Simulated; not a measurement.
# MoP (P-6m2): cost and accuracy of phonon frequencies

Which level is worth its cost for the vibrations of MoP (P-6m2)?

Calculated with an electronic-structure code; DFT PBEsol, scalar-relativistic, plane waves, PAW; PAW set soft_1, in the first sound run; inputs show where later runs differ.

This is a report of a sequence of runs, with most program output left out.

## (1) The structure

The structure is hexagonal, space group P-6m2 (No. 187). Conventional cell: a = 3.223 Å, b = 3.223 Å, c = 3.191 Å, α = 90.00°, β = 90.00°, γ = 120.00°. Nearest to Mo lie 6 P at 2.45 Å. Nearest to P lie 6 Mo at 2.45 Å. Farther neighbours are not listed.

Coordinates:

```cif
data_structure
_symmetry_space_group_name_H-M 'P-6m2'
_symmetry_Int_Tables_number 187
_cell_length_a 3.2230
_cell_length_b 3.2230
_cell_length_c 3.1910
_cell_angle_alpha 90.000
_cell_angle_beta 90.000
_cell_angle_gamma 120.000
_cell_volume 28.71
loop_
_atom_site_label
_atom_site_type_symbol
_atom_site_symmetry_multiplicity
_atom_site_Wyckoff_symbol
_atom_site_fract_x
_atom_site_fract_y
_atom_site_fract_z
_atom_site_occupancy
Mo1 Mo 1 a 0.00000 0.00000 0.00000 1
P1 P 1 d 0.33333 0.66667 0.50000 1
```

## (2) Bringing the structure to rest

Harmonic phonons are second derivatives at a point where the forces vanish, and they are wanted at zero stress, so atoms and cell are relaxed first.

Contents of input.yaml:

```yaml
crystal:
  lattice:
    - [3.223, 0.0, 0.0]
    - [-1.6115, 2.7911998764, 0.0]
    - [0.0, 0.0, 3.191]
  atoms:
    - { symbol: Mo, position: [0.0, 0.0, 0.0] }
    - { symbol: P, position: [0.3333333333, 0.6666666667, 0.5] }
kpoints:
  mp_grid: { grid: [15, 15, 14] }
hamiltonian:
  xc: pbesol
  pseudopotentials: { kind: paw, paw: { folder: soft_1 }, xc_functional: pbe }
scf:
  occupations: { method: gaussian, width: 0.1 }
output:
  forces: true
  stress: true
  eigenvalues: true
relax:
  adjacent_minimum: "off"
  f_tol: 0.005
  max_steps: 80
  cell: { stress_tol: 0.05 }
```

The run is started by

```console
dft run input.yaml --threads 8 --pin off --max-ram 16384MiB --backend cpu --events-out ev --progress --plain --runs-dir out
```

Wall time 5.3 s (8 threads of Arm Neoverse V2, shared host); peak memory 0.47 GiB; 38 s of CPU time.

Relaxation path:

```csv
step,energy less that of the first step (eV),largest force component (eV/Å),pressure (GPa),volume (Å³)
1,0.0000,0.0000,-3.66,28.71
2,-0.0047,0.0000,1.05,28.13
3,-0.0052,0.0000,0.01,28.27
4,-0.0052,0.0000,0.00,28.26
5*,-0.0052,0.0000,0.00,28.26
```

Relaxation steps marked * repeat the geometry before them on a plane-wave basis chosen anew for their cell, so energy and pressure can jump there.

The run keeps the 12 symmetry operations that it works with, so distortions that break them were not tested.

```csv
"conventional cell, symmetrised",before,after,change
a (Å),3.223,3.207,-0.5 %
b (Å),3.223,3.207,-0.5 %
c (Å),3.191,3.173,-0.6 %
volume (Å³/atom),14.35,14.13,-1.5 %
```

The relaxed structure:

```xyz
2
Lattice="3.2069 0.0000 0.0000 -1.6035 2.7773 0.0000 0.0000 0.0000 3.1734" Properties=species:S:1:pos:R:3 pbc="T T T"
Mo    0.0000    0.0000    0.0000
P     0.0000    1.8515    1.5867
```

Numbers from this step:

```yaml
pressure: -0.001085 GPa
volume_per_atom: 14.13 Å³
gap_on_the_k_mesh: 0 eV
```

In this step the volume went from 14.35 to 14.13 Å³/atom.

## (3) Tight relaxation

Phonons need a cell at rest on their own settings, so the relaxation is repeated with tight tolerances on forces and stress, using the mesh and the filling of the phonon run that follows.

Contents of input.yaml:

```yaml
crystal:
  lattice:
    - [3.206902015, 0.0, 0.0]
    - [-1.6034510075, 2.7772586124, 0.0]
    - [0.0, 0.0, 3.1734454187]
  atoms:
    - { symbol: Mo, position: [0.0, 0.0, 0.0] }
    - { symbol: P, position: [0.3333333333, 0.6666666667, 0.5] }
kpoints:
  mp_grid: { grid: [15, 15, 16] }
hamiltonian:
  xc: pbesol
  pseudopotentials: { kind: paw, paw: { folder: soft_1 }, xc_functional: pbe }
scf:
  occupations: { method: methfessel_paxton, width: 0.2 }
output:
  forces: true
  stress: true
  eigenvalues: true
  write_density: true
  write_potential: true
  elf: true
  volumetric_format: npy
relax:
  adjacent_minimum: "off"
  f_tol: 0.001
  max_steps: 60
  cell: { stress_tol: 0.01 }
```

Wall time 4.9 s (8 threads); peak memory 0.49 GiB.

Little changed from the start: no atom moved by 0.005 Å and no cell edge by 0.1 %.

This step gave:

```
pressure : -0.002243 GPa
```

Valence density in the ac plane at fractional y = 0.667, with atoms of P within 0.2 Å of it. It is the smooth field of the valence electrons, not physical close to the nuclei.

Ten even steps from '0' (0.07 e/Å³) to '9' (0.94 e/Å³):
```
53222222223457887
43333333333345665
33444444443334443
34556666654332223
34677777765322222
35676445775422112
35763112576421112
35752001466421112
35763112576421112
35676445775422112
34677777765322222
34556666654332223
33444444443334443
43333333333345665
53222222223457887
53221111222468997
```
Columns run along a (3.2 Å), rows up along c (3.2 Å). Atoms in or near the plane, at fractional coordinates: P at (0.33, 0.50).

ELF in the ac plane at fractional y = 0.667, with atoms of P within 0.2 Å of it. It is the smooth field of the valence electrons, not physical close to the nuclei.

Ten even steps from '0' (0.00) to '9' (0.78):
```
22233333322233443
33455665543223333
34678888875322222
47899999997532223
68998768999742224
79984213799853235
89951000389864335
89840000279864336
89951000389864335
79984213799853235
68998768999742224
47899999997532223
34678888875322222
33455665543223333
22233333322233443
22222222222234443
```
Columns run along a (3.2 Å), rows up along c (3.2 Å). Atoms in or near the plane, at fractional coordinates: P at (0.33, 0.50).

Electrostatic potential energy in the ac plane at fractional y = 0.667, with atoms of P within 0.2 Å of it. With pseudopotentials it is smooth inside the atoms' cores, unlike the true potential.

Ten even steps from '0' (-33 eV) to '9' (18 eV):
```
78999999999876667
89999999999887777
89998888999988888
99876556789999999
98753112468999999
98520000147899999
97400000026899999
97300000026899999
97400000026899999
98520000147899999
98753112468999999
99876556789999999
89998888999988888
89999999999887777
78999999999876667
78999999999876556
```
Columns run along a (3.2 Å; values clipped at the 3rd and 97th percentile), rows up along c (3.2 Å). Atoms in or near the plane, at fractional coordinates: P at (0.33, 0.50).

The forces vanish by symmetry and the pressure is -0.002 GPa, within the tolerances set. The cell now holds 14.13 Å³/atom.

## (4) Phonons at this level, level PBEsol, PAW; PAW set soft 1

Phonons at the base level, against which the other rungs are read.

input.yaml, the sections that differ from step 3:

```yaml
crystal:
  lattice:
    - [3.206500882, 0.0, 0.0]
    - [-1.603250441, 2.776911221, 0.0]
    - [0.0, 0.0, 3.1737431056]
  atoms:
    - { symbol: Mo, position: [0.0, 0.0, 0.0] }
    - { symbol: P, position: [0.3333333333, 0.6666666667, 0.5] }
output:
  eigenvalues: true
phonons:
  method: dfpt
# kpoints, hamiltonian, scf: as in step 3
# relax: removed
```

It took 13 s on 8 threads; peak memory 0.9 GiB.

Numbers from this step:

| Quantity | Value |
| --- | --- |
| sum-rule residual before enforcement | 1.31e-5 eV/Å² |
| point group | -6m2 |
| highest optical mode at the zone centre (no LO-TO term) | 411.4 cm⁻¹ |
| lowest optical zone-centre mode | 410.2 cm⁻¹ |

Patterns of degenerate modes are one choice out of their space. The modes at Γ (shares of kinetic energy by element, %):

```csv
mode,frequency (cm⁻¹),symmetry,Mo %,P %
1,0.0,acoustic,76,24
2,0.0,acoustic,76,24
3,0.0,acoustic,76,24
4,410.2,E',24,76
5,410.2,E',24,76
6,411.4,A2'',24,76
```

Displacements in mode 5 (410.2 cm⁻¹), the largest set to 1:
```
Mo1 -0.32  0.00  0.00
P2   1.00  0.00  0.00
```

Displacements in mode 6 (411.4 cm⁻¹), the largest set to 1:
```
Mo1  0.00  0.00 -0.32
P2   0.00  0.00  1.00
```

Acoustic zeros apart, the lowest mode solved is real, 410 cm⁻¹.

## (5) Relaxation at the next level, level LDA, PAW; PAW set soft 1

LDA is the simplest rung. It overbinds, so a smaller cell is to be expected. The cell is relaxed at this level first, starting from the base cell; the level goes from PBEsol, PAW; PAW set soft_1 to LDA, PAW; PAW set soft_1.

This step: DFT LDA, scalar-relativistic, plane waves, PAW; PAW set soft_1.

input.yaml, the sections that differ from step 4:

```yaml
hamiltonian:
  xc: lda
  pseudopotentials: { kind: paw, paw: { folder: soft_1 }, xc_functional: pbe }
output:
  forces: true
  stress: true
  eigenvalues: true
  write_density: true
  write_potential: true
  elf: true
  volumetric_format: npy
relax:
  adjacent_minimum: "off"
  f_tol: 0.001
  max_steps: 60
  cell: { stress_tol: 0.01 }
# crystal, kpoints, scf: as in step 4
# phonons: removed
```

Elapsed: 6 s, on 8 threads; peak memory 0.48 GiB; 44 s of CPU time.

The steps of the relaxation:

```csv
step,energy less that of the first step (eV),largest force component (eV/Å),pressure (GPa),volume (Å³)
1,0.0000,0.0000,-3.64,28.26
2,-0.0045,0.0000,0.94,27.73
3,-0.0048,0.0000,0.01,27.85
4,-0.0049,0.0000,0.00,27.84
5*,-0.0048,0.0000,0.00,27.84
```

Relaxation steps marked * repeat the geometry before them on a plane-wave basis chosen anew for their cell, so energy and pressure can jump there.

Forces are held to the 12 operations that the run works with; a distortion that breaks them can't arise in this run.

```csv
"conventional cell, symmetrised",before,after,change
a (Å),3.207,3.191,-0.5 %
b (Å),3.207,3.191,-0.5 %
c (Å),3.174,3.157,-0.5 %
volume (Å³/atom),14.13,13.92,-1.5 %
```

The relaxed structure:

```
Mo P
1.0
     3.19126    0.00000    0.00000
    -1.59563    2.76371    0.00000
     0.00000    0.00000    3.15682
Mo P
1 1
Direct
  0.00000 0.00000 0.00000
  0.33333 0.66667 0.50000
```

Numbers from this step:

- pressure: -0.003119 GPa
- volume per atom: 13.92 Å³

ELF in the ac plane at fractional y = 0.667, with atoms of P within 0.2 Å of it. It is the smooth field of the valence electrons, not physical close to the nuclei.

Ten even steps from '0' (0.00) to '9' (0.77):
```
3223333332233443
3345566553323333
3567888876432222
4789999998642223
6899867899853223
7998412589964234
8984000169974335
8983000059975335
8984000169974335
7998412589964234
6899867899853223
4789999998642223
3567888876432222
3345566553323333
3223333332233443
3222222222234444
```
Columns run along a (3.2 Å), rows up along c (3.2 Å). Atoms in or near the plane, at fractional coordinates: P at (0.33, 0.50).

Valence density in the ac plane at fractional y = 0.667, with atoms of P within 0.2 Å of it. It is the smooth field of the valence electrons, not physical close to the nuclei.

Ten even steps from '_' (0.08 e/Å³) to '@' (0.95 e/Å³):
```
==--::::::::::::::::--++##%%%%##
==--------------------==++****++
----==============--------====--
--==++**********++==----::::::--
--==**############++==--::..::::
--++####++====**##**==--::....::
--++##**--....==****++--::....::
--++##++::____--****++--::....::
--++##**--....==****++--::....::
--++####++====**##**==--::....::
--==**############++==--::..::::
--==++**********++==----::::::--
----==============--------====--
==--------------------==++****++
==--::::::::::::::::--++##%%%%##
++--::::........::::--++%%@@@@##
```
Columns run along a (3.2 Å), rows up along c (3.2 Å). Atoms in or near the plane, at fractional coordinates: P at (0.33, 0.50).

Electrostatic potential energy in the ac plane at fractional y = 0.667, with atoms of P within 0.2 Å of it. With pseudopotentials it is smooth inside the atoms' cores, unlike the true potential.

Ten even steps from '_' (-33 eV) to '@' (18 eV):
```
%%%%@@@@@@@@@@@@@@@@%%##********
%%@@@@@@@@@@@@@@@@@@@@%%########
@@@@@@@@%%%%%%%%@@@@@@%%%%%%%%%%
@@@@%%##**++++**%%%%@@@@@@@@@@@@
@@%%##==::....--++%%@@@@@@@@@@@@
@@%%++..________::**%%@@@@@@@@@@
@@##--__________..++%%@@@@@@@@@@
@@##--____________==##@@@@@@@@@@
@@##--__________..++%%@@@@@@@@@@
@@%%++..________::**%%@@@@@@@@@@
@@%%##==::....--++%%@@@@@@@@@@@@
@@@@%%##**++++**%%%%@@@@@@@@@@@@
@@@@@@@@%%%%%%%%@@@@@@%%%%%%%%%%
%%@@@@@@@@@@@@@@@@@@@@%%########
%%%%@@@@@@@@@@@@@@@@%%##********
##%%@@@@@@@@@@@@@@@@%%##**++++**
```
Columns run along a (3.2 Å; values clipped at the 3rd and 97th percentile), rows up along c (3.2 Å). Atoms in or near the plane, at fractional coordinates: P at (0.33, 0.50).

The volume is 13.92 Å³/atom, -1.5 % against the base level.

## (6) Phonons at this level, level LDA, PAW; PAW set soft 1

Phonons at this level's own cell.

input.yaml, the sections that differ from step 5:

```yaml
crystal:
  lattice:
    - [3.1912578412, 0.0, 0.0]
    - [-1.5956289206, 2.7637103605, 0.0]
    - [0.0, 0.0, 3.1568241275]
  atoms:
    - { symbol: Mo, position: [0.0, 0.0, 0.0] }
    - { symbol: P, position: [0.3333333333, 0.6666666667, 0.5] }
output:
  eigenvalues: true
phonons:
  method: dfpt
# kpoints, hamiltonian, scf: as in step 5
# relax: removed
```

The job ended after 12 s (8 threads; peak memory 0.87 GiB).

Patterns of degenerate modes are one choice out of their space. The modes at Γ (shares of kinetic energy by element, %):

```csv
mode,frequency (cm⁻¹),symmetry,Mo %,P %
1,0.0,acoustic,76,24
2,0.0,acoustic,76,24
3,0.0,acoustic,76,24
4,415.0,E',24,76
5,415.0,E',24,76
6,416.0,A2'',24,76
```

The highest optical mode at the zone centre (no LO-TO term) is 416.0 cm⁻¹, +4.5 cm⁻¹ against the base run, at a volume -1.5 % from the base. Acoustic zeros apart, the lowest mode solved is real, 415 cm⁻¹.

## (7) Relaxation at the next level, level PBE, PAW; PAW set soft 1

PBE is the common GGA; it tends to give cells a little large. The cell is relaxed at this level first, starting from the base cell; the level goes from PBEsol, PAW; PAW set soft_1 to PBE, PAW; PAW set soft_1.

This step: DFT PBE, scalar-relativistic, plane waves, PAW; PAW set soft_1.

Contents of input.yaml:

```yaml
crystal:
  lattice:
    - [3.206500882, 0.0, 0.0]
    - [-1.603250441, 2.776911221, 0.0]
    - [0.0, 0.0, 3.1737431056]
  atoms:
    - { symbol: Mo, position: [0.0, 0.0, 0.0] }
    - { symbol: P, position: [0.3333333333, 0.6666666667, 0.5] }
kpoints:
  mp_grid: { grid: [15, 15, 16] }
hamiltonian:
  xc: pbe
  pseudopotentials: { kind: paw, paw: { folder: soft_1 } }
scf:
  occupations: { method: methfessel_paxton, width: 0.2 }
output:
  forces: true
  stress: true
  eigenvalues: true
relax:
  adjacent_minimum: "off"
  f_tol: 0.001
  max_steps: 60
  cell: { stress_tol: 0.01 }
```

Elapsed: 6.6 s, on 8 threads; peak memory 0.48 GiB.

The steps of the relaxation:

```csv
step,energy less that of the first step (eV),largest force component (eV/Å),pressure (GPa),volume (Å³)
1,0.0000,0.0000,6.51,28.26
2,-0.0133,0.0000,-1.39,29.30
3,-0.0156,0.0000,-0.23,29.09
4,-0.0157,0.0000,-0.02,29.07
5,-0.0157,0.0000,0.00,29.06
6*,-0.0158,0.0000,0.00,29.06
```

Relaxation steps marked * repeat the geometry before them on a plane-wave basis chosen anew for their cell, so energy and pressure can jump there.

The run keeps the 12 symmetry operations that it works with, so distortions that break them were not tested.

```csv
"conventional cell, symmetrised",before,after,change
a (Å),3.207,3.241,+1.1 %
b (Å),3.207,3.241,+1.1 %
c (Å),3.174,3.195,+0.7 %
volume (Å³/atom),14.13,14.53,+2.8 %
```

The relaxed structure:

```cif
data_structure
_symmetry_space_group_name_H-M 'P 1'
_symmetry_Int_Tables_number 1
_cell_length_a 3.2408
_cell_length_b 3.2408
_cell_length_c 3.1954
_cell_angle_alpha 90.000
_cell_angle_beta 90.000
_cell_angle_gamma 120.000
_cell_volume 29.06
loop_
_atom_site_label
_atom_site_type_symbol
_atom_site_fract_x
_atom_site_fract_y
_atom_site_fract_z
_atom_site_occupancy
Mo1 Mo 0.00000 0.00000 0.00000 1
P2 P 0.33333 0.66667 0.50000 1
```

The volume is 14.53 Å³/atom, +2.8 % against the base level.

The cell grew by 2.8 % in volume.

(Continued in part 2 of 2.)

[Logs are printed without paths, hosts, clocks, repeated set-up lines and the standing remarks that a program may print on its own settings, such as how far it seeks lower states.]

[Hosts, paths, dates, database ids (printed as entryN), source tags and the programs' standing remarks are cut or masked in the printed files.]
